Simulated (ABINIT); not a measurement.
**NaHO (R3m): G0W0 with ABINIT, start to end**

Aim: the G0W0 gap of NaHO (R3m) on LDA, step by step.

Calculated with ABINIT 10.8.3; LDA and many-body steps on it, plane waves.

## Step 1: The structure

The structure is trigonal, space group R3m (No. 160). Conventional cell: a = 3.811 Å, b = 3.811 Å, c = 7.622 Å, α = 90.00°, β = 90.00°, γ = 120.00°. Nearest to Na lie 3 H at 2.26 Å and 6 O at 2.44 to 2.65 Å. Nearest to H lie 1 O at 0.97 Å and 3 Na at 2.26 Å. Nearest to O lie 1 H at 0.97 Å and 6 Na at 2.44 to 2.65 Å. Farther neighbours and most contacts between anions are not listed.

As a file:

```cif
data_structure
_symmetry_space_group_name_H-M 'R3m:H'
_symmetry_Int_Tables_number 160
_cell_length_a 3.8113
_cell_length_b 3.8113
_cell_length_c 7.6215
_cell_angle_alpha 90.000
_cell_angle_beta 90.000
_cell_angle_gamma 120.000
_cell_volume 95.88
loop_
_atom_site_label
_atom_site_type_symbol
_atom_site_symmetry_multiplicity
_atom_site_Wyckoff_symbol
_atom_site_fract_x
_atom_site_fract_y
_atom_site_fract_z
_atom_site_occupancy
Na1 Na 3 a 0.33333 0.66667 0.68070 1
H1 H 3 a 0.33333 0.66667 0.27997 1
O1 O 3 a 0.33333 0.66667 0.15254 1
```

The cell and positions are those that the Materials Project relaxed with its own functionals (PBE, PBE+U or r2SCAN), kept fixed.

## Step 2: Ground state

This step: ABINIT 10.8.3; DFT, LDA, plane waves, norm-conserving pseudopotentials.

The ground-state density comes first.

Input file run.abi:

```
acell 3*1.0 Angstrom
rprim 
  1.905653384186 1.100229494321 2.540512334809
  -1.905653384186 1.100229494321 2.540512334809
  0.000000000000 -2.200458988704 2.540512334782
ntypat 3
znucl 11 1 8
natom 3
typat 1 2 3
xred 
  0.014030000000 0.014030000000 0.014030000000
  0.613306000000 0.613306000000 0.613306000000
  0.485869000000 0.485869000000 0.485869000000
pp_dirpath "pseudos"
pseudos "Na.upf, H.upf, O.upf"
ecut 38
ngkpt 6 6 6
nshiftk 1
shiftk 0 0 0
kptopt 1
chksymbreak 0
nband 13
occopt 1
tolvrs 1e-10
nstep 60
prtwf 0
optforces 0
optstress 0
indata_prefix "in"
outdata_prefix "out"
tmpdata_prefix "tmp"
```

The run is started by

```bash
$ OMP_NUM_THREADS=1 mpirun -n 4 abinit run.abi > log
```

Numbers of over 12 decimals in the logs are rounded to 6 here.

What it wrote:

```text
.Version 10.8.3 of ABINIT. v10.8.2 released Aug 2026.

 Symmetries : space group R3 m (#160); Bravais hR (rhombohedral)
================================================================================
 Values of the parameters that define the memory need of the present run
     intxc =       0    ionmov =       0      iscf =       7    lmnmax =       5
     lnmax =       5     mgfft =      36  mpssoang =       3    mqgrid =    3001
     natom =       3  nloc_mem =       1    nspden =       1   nspinor =       1
    nsppol =       1      nsym =       6    n1xccc =    2501    ntypat =       3
    occopt =       1   xclevel =       1
-    mband =          13        mffmem =           1         mkmem =           8
       mpw =        2432          nfft =       46656          nkpt =          32
================================================================================
  Rough estimation (10% accuracy) of disk space for files :
================================================================================

--------------------------------------------------------------------------------
------------- Echo of variables that govern the present computation ------------
--------------------------------------------------------------------------------
 -outvars: echo values of preprocessed input variables --------
            acell      1.8897261259E+00  1.8897261259E+00  1.8897261259E+00 Bohr

      chksymbreak           0
             ecut      3.80000000E+01 Hartree
-          fftalg         312

              ixc       -1012
              kpt      0.00000000E+00  0.00000000E+00  0.00000000E+00
                       1.66666667E-01  0.00000000E+00  0.00000000E+00
                       3.33333333E-01  0.00000000E+00  0.00000000E+00
                       5.00000000E-01  0.00000000E+00  0.00000000E+00
                       1.66666667E-01  1.66666667E-01  0.00000000E+00
                       3.33333333E-01  1.66666667E-01  0.00000000E+00
                       5.00000000E-01  1.66666667E-01  0.00000000E+00
                      -3.33333333E-01  1.66666667E-01  0.00000000E+00
                      -1.66666667E-01  1.66666667E-01  0.00000000E+00
   [... 21 further rows ...]
                      -3.33333333E-01  5.00000000E-01  3.33333333E-01
                       5.00000000E-01  5.00000000E-01  5.00000000E-01
         kptrlatt        6    0    0      0    6    0      0    0    6
          kptrlen      3.81080512E+01
P           mkmem           8
            natom           3
            nband          13
            ngfft          36      36      36
             nkpt          32
            nstep          60
             nsym           6
           ntypat           3
              occ      2.000000  2.000000  2.000000  2.000000  2.000000  2.000000
                       2.000000  2.000000  0.000000  0.000000  0.000000  0.000000
                       0.000000
        optforces           0
        optstress           0
            prtwf           0
            rprim      1.9056533842E+00  1.1002294943E+00  2.5405123348E+00
[...]
spgroup         160

           tolvrs      1.00000000E-10

             xred      1.4030000000E-02  1.4030000000E-02  1.4030000000E-02
[...]
znucl       11.00000    1.00000    8.00000

================================================================================

 chkinp: Checking input parameters for consistency.

================================================================================
== DATASET  1 ==================================================================
-   mpi_nproc: 4, omp_nthreads: 1 (-1 if OMP is not activated)

--- !DatasetInfo
iteration_state: {dtset: 1, }
dimensions: {natom: 3, nkpt: 32, mband: 13, nsppol: 1, nspinor: 1, nspden: 1, mpw: 2432, }
cutoff_energies: {ecut:  38.0, pawecutdg:  -1.0, }
electrons: {nelect:   1.60000000E+01, charge:   0.00000000E+00, occopt:   1.00000000E+00, tsmear:   1.00000000E-02, }

 Real(R)+Recip(G) space primitive vectors, cartesian coordinates (Bohr,Bohr^-1):
 R(1)=  3.6011630  2.0791324  4.8008725  G(1)=  0.1388440  0.0801616  0.0694318
 R(2)= -3.6011630  2.0791324  4.8008725  G(2)= -0.1388440  0.0801616  0.0694318
 R(3)=  0.0000000 -4.1582648  4.8008725  G(3)=  0.0000000 -0.1603233  0.0694318
 Unit cell volume ucvol=  2.1567329E+02 bohr^3
 Angles (23,13,12)=  6.90815328E+01  6.90815328E+01  6.90815328E+01 degrees

 getcut: wavevector=  0.0000  0.0000  0.0000  ngfft=  36  36  36
         ecut(hartree)=     38.000   => boxcut(ratio)=   2.04363

--- Pseudopotential description ------------------------------------------------
- Na Generated using ONCVPSP code by D. R. Hamann
- 11.00000   9.00000  180309                  znucl, zion, pspdat
12 -1012 1 -1 1968                            pspcod,pspxc,lmax,lloc,mmax
     nproj     2     2     0
  pspatm : epsatm=    9.37365322
         --- l  ekb(1:nproj) -->
[...]
pspatm: atomic psp has been read  and splines computed

- H Generated using ONCVPSP code by D. R. Hamann
-  1.00000   1.00000  180309                  znucl, zion, pspdat
12 -1012 1 -1 1180                            pspcod,pspxc,lmax,lloc,mmax
     nproj     2     1     0
  pspatm : epsatm=    0.35439867
         --- l  ekb(1:nproj) -->
[...]
1   -0.275071
 pspatm: atomic psp has been read  and splines computed

- O Generated using ONCVPSP code by D. R. Hamann
-  8.00000   6.00000  201201                  znucl, zion, pspdat
12 -1012 2 -1 926                             pspcod,pspxc,lmax,lloc,mmax
     nproj     2     2     1
  pspatm : epsatm=    6.27558587
         --- l  ekb(1:nproj) -->
[...]
2   -1.033686
 pspatm: atomic psp has been read  and splines computed

   2.56058204E+02                                ecore*ucvol(ha*bohr**3)
--------------------------------------------------------------------------------

_setup2: Arith. and geom. avg. npw (full set) are    2412.560    2412.546

================================================================================

--- !BeginCycle
iteration_state: {dtset: 1, }
solver: {iscf: 7, nstep: 60, nline: 4, wfoptalg: 0, }
tolerances: {tolvrs: 1.00E-10, }

     iter   Etot(hartree)      deltaE(h)  residm     vres2
 ETOT  1  -62.606052113920    -6.261E+01 6.686E-02 5.255E+02
 ETOT  2  -62.563025706743     4.303E-02 4.355E-03 5.803E+02
 ETOT  3  -62.752312079257    -1.893E-01 5.190E-03 2.018E+01
 ETOT  4  -62.757293969079    -4.982E-03 7.267E-04 3.498E-01
 ETOT  5  -62.757392883354    -9.891E-05 1.499E-04 7.929E-03
 ETOT  6  -62.757394711601    -1.828E-06 1.323E-04 4.952E-04
 ETOT  7  -62.757394825573    -1.140E-07 2.041E-05 1.016E-05
 ETOT  8  -62.757394828566    -2.993E-09 5.722E-05 1.195E-06
 ETOT  9  -62.757394828776    -2.102E-10 1.377E-05 1.459E-07
 ETOT 10  -62.757394828815    -3.895E-11 3.740E-05 4.435E-10
 ETOT 11  -62.757394828815     4.405E-13 8.897E-06 1.832E-11

 At SCF step   11       vres2   =  1.83E-11 < tolvrs=  1.00E-10 =>converged.

--- !ResultsGS
iteration_state: {dtset: 1, }
comment   : Summary of ground state results
lattice_vectors:
- [  3.6011630,   2.0791324,   4.8008725, ]
- [ -3.6011630,   2.0791324,   4.8008725, ]
- [  0.0000000,  -4.1582648,   4.8008725, ]
lattice_lengths: [   6.35134,    6.35134,    6.35134, ]
lattice_angles: [ 69.082,  69.082,  69.082, ] # degrees, (23, 13, 12)
lattice_volume:   2.1567329E+02
convergence: {deltae:  4.405E-13, res2:  1.832E-11, residm:  8.897E-06, diffor:  0.000E+00, }
etotal    :  -6.27573948E+01
entropy   :   0.00000000E+00
fermie    :  -2.58065891E-02
cartesian_stress_tensor: null
pressure_GPa: null
xred      :
- [  1.4030E-02,   1.4030E-02,   1.4030E-02, Na]
- [  6.1331E-01,   6.1331E-01,   6.1331E-01,  H]
- [  4.8587E-01,   4.8587E-01,   4.8587E-01,  O]
cartesian_forces: null
force_length_stats: {min: null, max: null, mean: null, }

 Integrated electronic density in atomic spheres:
 ------------------------------------------------
 Atom  Sphere_radius  Integrated_density
[...]
2        2.00000          3.45849196
    3        2.00000          6.26160972
================================================================================

 ----iterations are completed or convergence reached----

 Mean square residual over all n,k,spin=   22.603E-09; max=  88.970E-07
 reduced coordinates (array xred) for    3 atoms
       0.014030000000      0.014030000000      0.014030000000
       0.613306000000      0.613306000000      0.613306000000
       0.485869000000      0.485869000000      0.485869000000
 rms dE/dt=  0.0000E+00; max dE/dt=  0.0000E+00; dE/dt below (all hartree)
    1       0.000000000000      0.000000000000      0.000000000000
    2       0.000000000000      0.000000000000      0.000000000000
    3       0.000000000000      0.000000000000      0.000000000000

 cartesian coordinates (angstrom) at end:
    1     -0.000000    -8.7e-13     0.106930
    2     -0.000000    -3.803e-11     4.674334
    3      0.000000    -3.012e-11     3.703069
 length scales=  1.889726125908  1.889726125908  1.889726125908 bohr
              =  1.000000000000  1.000000000000  1.000000000000 angstroms
 prteigrs : about to open file out_EIG
 Fermi (or HOMO) energy (hartree) =  -0.02581   Average Vxc (hartree)=  -0.34463
 Eigenvalues (hartree) for nkpt=  32  k points:
 kpt#   1, nband= 13, wtk=  0.00463, kpt=  0.0000  0.0000  0.0000 (reduced coord)
  -1.81051   -0.79962   -0.79962   -0.79887   -0.64460   -0.14598   -0.02581   -0.02581
   0.08719    0.44655    0.44655    0.45892    0.59542
 prteigrs : prtvol=0 or 1, do not print more k-points.

--- !EnergyTerms
iteration_state     : {dtset: 1, }
comment             : Components of total free energy in Hartree
kinetic             :  3.93727083942869E+01
hartree             :  2.14289203036214E+01
xc                  : -1.11610480363769E+01
Ewald energy        : -3.50023687077107E+01
psp_core            :  1.18725044553428E+00
local_psp           : -6.09528000717951E+01
non_local_psp       : -1.76300571563742E+01
total_energy        : -6.27573948288145E+01
total_energy_eV     : -1.70771571047840E+03
band_energy         : -1.02548928020765E+01

== END DATASET(S) ==============================================================
================================================================================

 -outvars: echo values of variables after computation  --------
           etotal     -6.2757394829E+01
            nband          13
             nkpt          32
          spgroup         160
 [... the other variables as echoed above ...]

 Calculation completed.
```

Wall time 8.6 s (4 MPI ranks of Intel Xeon Platinum 8488C (Sapphire Rapids), shared host); peak memory 0.31 GiB; 34 s of CPU time.

Numbers from this step:

- total energy: -1707.7157 eV
- gap: 3.075 eV
- k of the valence top: 0, 0, 0
- k of the conduction bottom: 0, 0, 0
- least direct gap: 3.075 eV

The gap is direct, at Γ.

(Part 1 of 3 ends here.)

[Paths, hosts, dates, memory and timing lines, banners, echoed tables and standing remarks are left out of the program output.]

[Logs are printed without paths, hosts, clocks, repeated set-up lines and the standing remarks that a program may print on its own settings, such as how far it seeks lower states.]

[Runs of the session that timed out or met a known fault of the program may be left out.]

[Hosts, paths, dates, database ids (printed as entryN), source tags and the programs' standing remarks are cut or masked in the printed files.]

[G0W0 gaps are taken among the corrected bands and points alone; a level outside them can change the order at an edge.]

[Where the unnamed code stands beside ABINIT at settings called matched, ABINIT's density can come from a denser mesh and the files from another edition; pairs whose starting gaps differed by over 0.03 eV were left out, so agreement reads better than it is.]
